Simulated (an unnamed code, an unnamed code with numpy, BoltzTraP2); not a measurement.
# CdSe: deformation potentials from strained cells

What does a small strain do to the gap and valleys of CdSe? The cell was relaxed beforehand at this level; its volume lies 6.3 % under that of the starting entry.

Method: DFT LDA, scalar-relativistic, plane waves, PAW, in the unnamed code.

**1. Set-up**

It takes space group F-43m (No. 216, cubic). The conventional cell has a = 6.008 Å, b = 6.008 Å, c = 6.008 Å, α = 90.00°, β = 90.00°, γ = 90.00°. Nearest to Cd lie 4 Se at 2.60 Å. Se has 4 Cd at 2.60 Å nearest. Farther neighbours and most contacts between anions are not listed.

**2. Tight relaxation**

The runs that follow take small differences, which need a base closer to rest than an ordinary relaxation gives.

Contents of input.yaml:

```yaml
crystal:
  lattice:
    - [0.0, 3.0039009123, 3.0039009123]
    - [3.0039009123, 0.0, 3.0039009123]
    - [3.0039009123, 3.0039009123, 0.0]
  atoms:
    - { symbol: Cd, position: [0.0, 0.0, 0.0] }
    - { symbol: Se, position: [0.25, 0.25, 0.25] }
kpoints:
  mp_grid: { grid: [10, 10, 10] }
hamiltonian:
  xc: lda
scf:
  occupations: { method: fixed }
output:
  forces: true
  stress: true
  eigenvalues: true
  write_density: true
  write_potential: true
  elf: true
  volumetric_format: npy
relax:
  adjacent_minimum: "off"
  f_tol: 0.001
  max_steps: 60
  cell: { stress_tol: 0.01 }
```

On the command line:

```bash
$ dft run input.yaml --threads 2 --pin off --max-ram 5120MiB --backend cpu --events-out ev --progress --plain --runs-dir out
```

Numbers of over 12 decimals in the logs are rounded to 6 here.

Output:

```text
Engine: dft, aarch64-unknown-linux-gnu
Pseudopotentials: kind: paw
Pseudopotential: Cd, paw, valence charge 20, recommended cutoff 420 eV (normal), Cd.paw
Pseudopotential: Se, paw, valence charge 16, recommended cutoff 420 eV (normal), Se.paw
Functional definition: SPW92
  exchange = slater_x
  correlation = pw_c
Crystal: 2 atoms, lattice volume = 54.211 Å³
Basis set: ecut = 420 eV, 1067 PW (Γ)
[...]
--- Relaxed structure (1 steps of the walk, 1 accepted, 1 SCFs on fresh bases) ---
  F+E_penalty+E_count = -13502.23765682 eV   max|allowed force component| = 8.558e-17 eV/Å   (the final SCF, on the basis selected at the relaxed cell)
  cell:  # Å, volume = 54.2109 Å³
    - [0.0, 3.0039009123, 3.0039009123]
    - [3.0039009123, 0.0, 3.0039009123]
    - [3.0039009123, 3.0039009123, 0.0]
  atoms:
    - { symbol: Cd, position: [0.0, 0.0, 0.0] }
    - { symbol: Se, position: [0.25, 0.25, 0.25] }
[key lines of the parts left out:]
SCF converged after 6 iterations
Free energy (F): -13502.237657 eV
Fermi energy:    7.702154 eV
P = ⅓ Tr σ = -0.0061 GPa (-0.061 kbar)
```

The job ended after 4.6 s (2 threads of Arm Neoverse V2, shared host; peak memory 0.35 GiB).

Little changed from the start: no atom moved by 0.005 Å and no cell edge by 0.1 %.

This step gave:

| Quantity | Value |
| --- | --- |
| free energy | -13502.2377 eV |
| pressure | -0.006078 GPa |
| energy per atom | -6751.1188 eV |
| volume per atom | 27.11 Å³ |
| VBM k | 0, 0, 0 |
| CBM k | 0, 0, 0 |
| gap on the ground-state mesh | 0.4047 eV |
| direct gap on the ground-state mesh | 0.4047 eV |

**3. Effective masses**

The curvature is taken from levels at small steps around each extremum, in 13 directions and at two step lengths.

input.yaml, the sections that differ from step 2:

```yaml
scf:
  occupations: { method: gaussian, width: 0.01 }
  n_extra_bands: 8
output:
  eigenvalues: true
  eigenstates:
    kpoints:
      - [0.0, 0.0, 0.0]
      - [0.0, 0.003824685, 0.003824685]
      - [0.003824685, 0.0, 0.003824685]
      - [0.003824685, 0.003824685, 0.0]
      - [0.002704461, 0.002704461, 0.005408922]
      - [-0.002704461, 0.002704461, 0.0]
      - [0.002704461, 0.005408922, 0.002704461]
      - [-0.002704461, 0.0, 0.002704461]
      [... 98 more points cut here ...]
checkpoint:
  read: start.run
  write: ck
  compress: false
  write_wavefunctions: false
  write_every: 100000
# crystal, kpoints, hamiltonian: as in step 2
# relax: removed
```

Output:

```text
[...]
Crystal: 2 atoms, lattice volume = 54.211 Å³
Basis set: ecut = 420 eV, 1067 PW (Γ)
Bands: 26, of which v1, the nominal top of the filled ones, is band 18 counted from 1 (17 counted from 0)
Symmetry: 24 space group operations
[...]
k-points: 47 of 1000 (time reversal used)
[...]
--- Band table (eV; the first three rows and the last of 47) ---
  k-point 0: bands = [... 14 lower, 0.0573, 7.7022, 7.7022, 7.7022, 8.1068, 13.5126, 13.5126, 13.5126, ... 4 higher]
  k-point 1: bands = [... 14 lower, 0.0563, 6.6898, 7.6115, 7.6115, 8.9673, 13.3372, 13.6566, 13.6566, ... 4 higher]
  k-point 2: bands = [... 14 lower, 0.0565, 5.4583, 7.3902, 7.3902, 9.6752, 13.3207, 13.9500, 13.9500, ... 4 higher]
  k-point 46: bands = [... 14 lower, 0.5748, 3.4430, 5.3164, 5.3308, 12.3248, 12.5681, 14.5853, 15.3310, ... 4 higher]
[key lines of the parts left out:]
SCF converged after 2 iterations
Free energy (F): -13502.237657 eV
Fermi energy:    7.904628 eV
```

Elapsed: 5.4 s, on 2 threads; peak memory 0.32 GiB; 11 s of CPU time.

This step gave:

* gap: 0.4047 eV
* least direct gap at the extrema: 0.4047 eV

Principal masses from central differences at 0.008 and 0.03 1/Å; none where several bands meet, where no mass tensor could be fitted or where the gap at the point is too small for a parabola. Band extrema:

```tsv
band	point	k1	k2	k3	valleys in the zone	degeneracy	E - E_VBM (eV)	direct gap there (eV)	m1 (m_e)	m2 (m_e)	m3 (m_e)	DOS mass of one valley (m_e)	conductivity mass (m_e)	non-parabolicity (1/eV)
conduction	Γ	0	0	0	1	1	0.4047	0.4047	0.0403	0.0403	0.0403	0.0403	0.0403	2.3
valence	Γ	0	0	0	1	3	0	0.4047	-	-	-	-	-	-
```

The refined gap is 0.405 eV, within a few meV of the value on the ground-state mesh. The valence top is threefold here, which spin–orbit coupling would split.

**4. Strained cell: uniform, +0.5 %**

Uniform scaling of the cell gives the volume potentials and the stiffness against it.

The cell differs from the one that the last finished run ended in (a 4.248 → 4.269 Å, b 4.248 → 4.269 Å, c 4.248 → 4.269 Å).

Contents of input.yaml:

```yaml
crystal:
  lattice:
    - [0.0, 3.0189204169, 3.0189204169]
    - [3.0189204169, 0.0, 3.0189204169]
    - [3.0189204169, 3.0189204169, 0.0]
  atoms:
    - { symbol: Cd, position: [0.0, 0.0, 0.0] }
    - { symbol: Se, position: [0.25, 0.25, 0.25] }
kpoints:
  mp_grid: { grid: [8, 8, 8] }
hamiltonian:
  xc: lda
scf:
  occupations: { method: gaussian, width: 0.01 }
  n_extra_bands: 8
output:
  forces: true
  stress: true
  eigenvalues: true
  eigenstates: { kpoints: [[0.0, 0.0, 0.0], [0.0, 0.0, 0.0]] }
  write_potential: true
  volumetric_format: npy
```

Output:

```text
[...]
Crystal: 2 atoms, lattice volume = 55.028 Å³
Basis set: ecut = 420 eV, 1067 PW (Γ)
Bands: 26, of which v1, the nominal top of the filled ones, is band 18 counted from 1 (17 counted from 0)
[... 1 set-up line as in the run before ...]
[...]
k-points: 29 of 512 (time reversal used)
[...]
k-point 0: bands = [... 14 lower, -0.1270, 7.4786, 7.4786, 7.4786, 7.8529, 13.2892, 13.2892, 13.2892, ... 4 higher]
  k-point 1: bands = [... 14 lower, -0.1282, 6.1690, 7.3450, 7.3450, 8.9300, 13.0598, 13.4991, 13.4991, ... 4 higher]
  k-point 2: bands = [... 14 lower, -0.1253, 4.6743, 7.0517, 7.0517, 9.6052, 13.2900, 13.8258, 13.8258, ... 4 higher]
  k-point 28: bands = [... 14 lower, 0.3821, 3.3015, 5.1247, 5.1276, 12.4719, 12.5393, 13.8018, 14.9007, ... 4 higher]
[key lines of the parts left out:]
SCF converged after 6 iterations
Free energy (F): -13502.234600 eV
Fermi energy:    7.665891 eV
P = ⅓ Tr σ = -0.8426 GPa (-8.426 kbar)
```

Elapsed: 2.2 s, on 2 threads; peak memory 0.3 GiB; 3.9 s of CPU time.

From the run's Fermi level; bands 1 to 18 are filled. Levels at the listed points:

```tsv
k1	k2	k3	band 16 (eV)	band 17 (eV)	band 18 (eV)	band 19 (eV)	band 20 (eV)	band 21 (eV)
0	0	0	-0.1873	-0.1873	-0.1873	0.187	5.623	5.623
0	0	0	-0.1873	-0.1873	-0.1873	0.187	5.623	5.623
```

The pressure is -0.84 GPa.

The run ends at a pressure of -0.84 GPa.

**5. Strained cell: uniform, -0.5 %**

The same strain reversed: the difference of the two runs gives the linear term.

The cell differs from the one that the last finished run ended in (a 4.269 → 4.227 Å, b 4.269 → 4.227 Å, c 4.269 → 4.227 Å).

input.yaml, the sections that differ from step 4:

```yaml
crystal:
  lattice:
    - [0.0, 2.9888814077, 2.9888814077]
    - [2.9888814077, 0.0, 2.9888814077]
    - [2.9888814077, 2.9888814077, 0.0]
  atoms:
    - { symbol: Cd, position: [0.0, 0.0, 0.0] }
    - { symbol: Se, position: [0.25, 0.25, 0.25] }
# kpoints, hamiltonian, scf, output: as in step 4
```

Output:

```text
[...]
Crystal: 2 atoms, lattice volume = 53.402 Å³
Basis set: ecut = 420 eV, 1037 PW (Γ)
Bands: 26, of which v1, the nominal top of the filled ones, is band 18 counted from 1 (17 counted from 0)
[... 1 set-up line as in the run before ...]
[...]
k-points: 29 of 512 (time reversal used)
[...]
k-point 0: bands = [... 14 lower, 0.2444, 7.9328, 7.9328, 7.9328, 8.3667, 13.7407, 13.7407, 13.7407, ... 4 higher]
  k-point 1: bands = [... 14 lower, 0.2430, 6.6036, 7.7910, 7.7910, 9.4415, 13.5231, 13.9594, 13.9594, ... 4 higher]
  k-point 2: bands = [... 14 lower, 0.2462, 5.0502, 7.4806, 7.4806, 10.1101, 13.7909, 14.2957, 14.2957, ... 4 higher]
  k-point 28: bands = [... 14 lower, 0.7977, 3.6071, 5.4411, 5.4657, 12.9915, 13.0545, 14.3126, 15.3545, ... 4 higher]
[key lines of the parts left out:]
SCF converged after 6 iterations
Free energy (F): -13502.234589 eV
Fermi energy:    8.149840 eV
P = ⅓ Tr σ = 0.8965 GPa (8.965 kbar)
```

Run time: 1.8 s. Hardware: 2 threads; peak memory 0.32 GiB; 3.4 s of CPU time.

From the run's Fermi level; bands 1 to 18 are filled. Levels at the listed points:

```tsv
k1	k2	k3	band 16 (eV)	band 17 (eV)	band 18 (eV)	band 19 (eV)	band 20 (eV)	band 21 (eV)
0	0	0	-0.2171	-0.2171	-0.2171	0.2168	5.591	5.591
0	0	0	-0.2171	-0.2171	-0.2171	0.2168	5.591	5.591
```

The pressure is 0.90 GPa.

The run ends at a pressure of 0.90 GPa.

**6. Strained cell: along z, +0.5 %**

A stretch along z lowers the symmetry: it can split degenerate edges and shift valleys on the z axis against those on x and y.

The cell differs from the one that the last finished run ended in (a 4.227 → 4.259 Å, b 4.227 → 4.259 Å, c 4.227 → 4.248 Å).

input.yaml, the sections that differ from step 5:

```yaml
crystal:
  lattice:
    - [0.0, 3.0039009123, 3.0189204169]
    - [3.0039009123, 0.0, 3.0189204169]
    - [3.0039009123, 3.0039009123, 0.0]
  atoms:
    - { symbol: Cd, position: [0.0, 0.0, 0.0] }
    - { symbol: Se, position: [0.25, 0.25, 0.25] }
# kpoints, hamiltonian, scf, output: as in step 5
```

Output:

```text
[...]
Crystal: 2 atoms, lattice volume = 54.482 Å³
Basis set: ecut = 420 eV, 1067 PW (Γ)
Bands: 26, of which v1, the nominal top of the filled ones, is band 18 counted from 1 (17 counted from 0)
Symmetry: 8 space group operations
[...]
k-points: 59 of 512 (time reversal used)
[...]
k-point 0: bands = [... 14 lower, -0.0033, 7.6167, 7.6333, 7.6333, 8.0219, 13.4378, 13.4378, 13.4386, ... 4 higher]
  k-point 1: bands = [... 14 lower, -0.0047, 6.3118, 7.4850, 7.4981, 9.0983, 13.2121, 13.6496, 13.6524, ... 4 higher]
  k-point 2: bands = [... 14 lower, -0.0022, 4.7977, 7.1839, 7.2013, 9.7715, 13.4541, 13.9725, 13.9897, ... 4 higher]
  k-point 58: bands = [... 14 lower, 0.3675, 3.2975, 5.6498, 5.6498, 10.5281, 11.2946, 16.5924, 17.8457, ... 4 higher]
[key lines of the parts left out:]
SCF converged after 6 iterations
Free energy (F): -13502.236501 eV
Fermi energy:    7.827693 eV
P = ⅓ Tr σ = -0.2921 GPa (-2.921 kbar)
```

Elapsed: 3.5 s, on 2 threads; peak memory 0.35 GiB.

From the run's Fermi level; bands 1 to 18 are filled. Levels at the listed points:

```tsv
k1	k2	k3	band 16 (eV)	band 17 (eV)	band 18 (eV)	band 19 (eV)	band 20 (eV)	band 21 (eV)
0	0	0	-0.211	-0.1944	-0.1944	0.1942	5.61	5.61
0	0	0	-0.211	-0.1944	-0.1944	0.1942	5.61	5.61
```

At this level the gap is 0.39 eV on the k-mesh of the self-consistent run, which can miss the band edges.

**7. Strained cell: along z, -0.5 %**

The opposite sign, so that central differences cancel the even orders.

The cell differs from the one that the last finished run ended in (a 4.259 → 4.238 Å, b 4.259 → 4.238 Å, γ 59.8 → 60.2°).

Changes to input.yaml since step 6:

```diff
@@ -2,4 +2,4 @@
   lattice:
-    - [0.0, 3.0039009123, 3.0189204169]
-    - [3.0039009123, 0.0, 3.0189204169]
+    - [0.0, 3.0039009123, 2.9888814077]
+    - [3.0039009123, 0.0, 2.9888814077]
     - [3.0039009123, 3.0039009123, 0.0]
```

Output:

```text
[...]
Crystal: 2 atoms, lattice volume = 53.940 Å³
Basis set: ecut = 420 eV, 1065 PW (Γ)
Bands: 26, of which v1, the nominal top of the filled ones, is band 18 counted from 1 (17 counted from 0)
[... 1 set-up line as in the run before ...]
[...]
k-points: 59 of 512 (time reversal used)
[...]
k-point 0: bands = [... 14 lower, 0.1205, 7.7736, 7.7736, 7.7901, 8.1931, 13.5881, 13.5887, 13.5887, ... 4 higher]
  k-point 1: bands = [... 14 lower, 0.1190, 6.4566, 7.6337, 7.6467, 9.2688, 13.3666, 13.8027, 13.8062, ... 4 higher]
  k-point 2: bands = [... 14 lower, 0.1216, 4.9230, 7.3268, 7.3443, 9.9397, 13.6210, 14.1280, 14.1474, ... 4 higher]
  k-point 58: bands = [... 14 lower, 0.5118, 3.4413, 5.7357, 5.7357, 10.6375, 11.3949, 16.8571, 18.0487, ... 4 higher]
[key lines of the parts left out:]
SCF converged after 6 iterations
Free energy (F): -13502.236518 eV
Fermi energy:    7.991608 eV
P = ⅓ Tr σ = 0.2872 GPa (2.872 kbar)
```

Wall time 3.3 s (2 threads); peak memory 0.34 GiB; 6.4 s of CPU time.

From the run's Fermi level; bands 1 to 18 are filled. Levels at the listed points:

```tsv
k1	k2	k3	band 16 (eV)	band 17 (eV)	band 18 (eV)	band 19 (eV)	band 20 (eV)	band 21 (eV)
0	0	0	-0.218	-0.218	-0.2015	0.2015	5.596	5.597
0	0	0	-0.218	-0.218	-0.2015	0.2015	5.596	5.597
```

The run ends at a pressure of 0.29 GPa.

**8. Strained cell: shear along [111], +0.5 %**

A shear along [111] gives the trigonal potential and C44. The ions follow it, since the sublattices can shift against each other.

The cell differs from the one that the last finished run ended in (a 4.238 → 4.270 Å, b 4.238 → 4.270 Å, c 4.248 → 4.270 Å, α 59.9 → 59.3°, β 59.9 → 59.3°, γ 60.2 → 59.3°).

input.yaml, the sections that differ from step 7:

```yaml
crystal:
  lattice:
    - [0.0300390091, 3.0189204169, 3.0189204169]
    - [3.0189204169, 0.0300390091, 3.0189204169]
    - [3.0189204169, 3.0189204169, 0.0300390091]
  atoms:
    - { symbol: Cd, position: [0.0, 0.0, 0.0] }
    - { symbol: Se, position: [0.25, 0.25, 0.25] }
relax:
  adjacent_minimum: "off"
  f_tol: 0.002
  max_steps: 30
# kpoints, hamiltonian, scf, output: as in step 7
```

Output:

```text
[...]
k-point 64: bands = [... 14 lower, 0.3551, 2.9661, 6.9287, 6.9287, 10.0214, 14.1307, 14.1307, 14.9403, ... 4 higher]
--- Relaxed structure (3 steps of the walk, 3 accepted, 0 SCFs on fresh bases) ---
  F+E_penalty+E_count = -13502.23557522 eV   max|allowed force component| = 1.977e-5 eV/Å
  atoms:
    - { symbol: Cd, position: [0.00106792, 0.00106792, 0.00106792] }
    - { symbol: Se, position: [0.248932, 0.248932, 0.248932] }
[key lines of the parts left out:]
SCF converged after 5 iterations
Free energy (F): -13502.235575 eV
Fermi energy:    7.917054 eV
P = ⅓ Tr σ = -0.0099 GPa (-0.099 kbar)
```

Run time: 10 s. Hardware: 2 threads; peak memory 0.39 GiB; 20 s of CPU time.

From the run's Fermi level; bands 1 to 18 are filled. Levels at the listed points:

```tsv
k1	k2	k3	band 16 (eV)	band 17 (eV)	band 18 (eV)	band 19 (eV)	band 20 (eV)	band 21 (eV)
0	0	0	-0.262	-0.1896	-0.1896	0.1895	5.487	5.656
0	0	0	-0.262	-0.1896	-0.1896	0.1895	5.487	5.656
```

The relaxation ends 0.6 meV an atom lower, with a largest force component of 2.0e-5 eV/Å.

**9. Strained cell: shear along [111], -0.5 %**

The opposite sign, so that central differences cancel the even orders.

The cell differs from the one that the last finished run ended in (a 4.270 → 4.227 Å, b 4.270 → 4.227 Å, c 4.270 → 4.227 Å, α 59.3 → 60.7°, β 59.3 → 60.7°, γ 59.3 → 60.7°).

input.yaml, the sections that differ from step 8:

```yaml
crystal:
  lattice:
    - [-0.0300390091, 2.9888814077, 2.9888814077]
    - [2.9888814077, -0.0300390091, 2.9888814077]
    - [2.9888814077, 2.9888814077, -0.0300390091]
  atoms:
    - { symbol: Cd, position: [0.0, 0.0, 0.0] }
    - { symbol: Se, position: [0.25, 0.25, 0.25] }
# kpoints, hamiltonian, scf, output, relax: as in step 8
```

Output:

```text
[...]
Crystal: 2 atoms, lattice volume = 54.207 Å³
Basis set: ecut = 420 eV, 1049 PW (Γ)
Bands: 26, of which v1, the nominal top of the filled ones, is band 18 counted from 1 (17 counted from 0)
Symmetry: 6 space group operations
[...]
k-points: 65 of 512 (time reversal used)
[...]
k-point 64: bands = [... 14 lower, 0.3938, 3.0477, 6.8494, 6.8494, 9.8304, 13.9640, 13.9640, 15.0060, ... 4 higher]
--- Relaxed structure (3 steps of the walk, 3 accepted, 0 SCFs on fresh bases) ---
  F+E_penalty+E_count = -13502.23559239 eV   max|allowed force component| = 2.953e-4 eV/Å
  atoms:
    - { symbol: Cd, position: [-0.00110123, -0.00110123, -0.00110123] }
    - { symbol: Se, position: [0.251101, 0.251101, 0.251101] }
[key lines of the parts left out:]
SCF converged after 5 iterations
Free energy (F): -13502.235592 eV
Fermi energy:    7.926603 eV
P = ⅓ Tr σ = -0.0100 GPa (-0.100 kbar)
```

Elapsed: 9.2 s, on 2 threads; peak memory 0.38 GiB.

From the run's Fermi level; bands 1 to 18 are filled. Levels at the listed points:

```tsv
k1	k2	k3	band 16 (eV)	band 17 (eV)	band 18 (eV)	band 19 (eV)	band 20 (eV)	band 21 (eV)
0	0	0	-0.245	-0.245	-0.1804	0.1804	5.531	5.531
0	0	0	-0.245	-0.245	-0.1804	0.1804	5.531	5.531
```

The relaxation ends 0.7 meV an atom lower, with a largest force component of 3.0e-4 eV/Å.

**10. Deformation potentials**

Levels of different cells share no zero. Differences between bands need none; single edges are taken against the potential at the nuclei and a deep semicore band.

This step: DFT LDA, scalar-relativistic, plane waves, PAW (unnamed code with numpy post-processing).

This step gave:

| Quantity | Value |
| --- | --- |
| bulk modulus | 58 GPa |
| conduction volume potential | -4.368 eV, from the deepest semicore band |
| valence volume potential | -2.383 eV, from the deepest semicore band |
| C11 | 70.4 GPa |
| C12 | 51.7 GPa |
| C44 | 24.2 GPa |
| shear deformation potential b | -1.105 eV (Bir-Pikus, valence band at Γ) |
| shear deformation potential d | -2.634 eV (Bir-Pikus, valence band at Γ) |
| volume deformation potential of the gap | -1.986 eV, dE_gap/dlnV |
| pressure coefficient of the gap | 34.3 meV/GPa |

Central differences at +-0.005; hydro per unit volume strain; trig: xy = yz = xz; mean over a degenerate set; potential at the nuclei: smooth potential under a Gaussian of 0.2 Å, mean over atoms; neither reference gives absolute potentials. Deformation, by row:

```tsv
strain	band	point	kx (Å⁻¹)	ky (Å⁻¹)	kz (Å⁻¹)	dE/d(strain), from the electrostatic potential at the nuclei (eV)	the same from the deepest semicore band (eV)	lowest branch less the mean (eV)	highest branch less the mean (eV)
hydro	conduction	Γ	0	0	0	-4.54	-4.368	-	-
hydro	valence	Γ	0	0	0	-2.554	-2.383	0	0
zz	conduction	Γ	0	0	0	-4.545	-4.365	-	-
zz	valence	Γ	0	0	0	-2.558	-2.378	-2.21	1.105
trig	conduction	Γ	0	0	0	-0.052	-0.049	-	-
trig	valence	Γ	0	0	0	0.015	0.017	-9.124	4.562
```

One per cent more volume, by uniform scaling, moves the gap of 0.40 eV by -20 meV.

**11. What came out**

```json
{
  "bulk modulus": "58 GPa",
  "conduction volume potential": "-4.368 eV, from the deepest semicore band",
  "valence volume potential": "-2.383 eV, from the deepest semicore band",
  "C11": "70.4 GPa",
  "C12": "51.7 GPa",
  "C44": "24.2 GPa",
  "shear deformation potential b": "-1.105 eV (Bir-Pikus, valence band at Γ)",
  "shear deformation potential d": "-2.634 eV (Bir-Pikus, valence band at Γ)",
  "volume deformation potential of the gap": "-1.986 eV, dE_gap/dlnV",
  "pressure coefficient of the gap": "34.3 meV/GPa"
}
```

**Reading.** The gap changes by -1.99 eV per unit of uniform volume strain, and by 34 meV per GPa of hydrostatic pressure. Uniform shrinking of the cell opens the gap. Differences between bands need no reference. Shifts of a single edge depend on the reference, and neither one used here is absolute. Spin–orbit coupling is left out, which can shift and split bands of the heavier elements.

[Launcher and loader lines and one remark on files are left out of these logs.]

[Logs are printed without paths, hosts, clocks, repeated set-up lines and the standing remarks that a program may print on its own settings, such as how far it seeks lower states.]

[Hosts, paths, dates, database ids (printed as entryN), source tags and the programs' standing remarks are cut or masked in the printed files.]
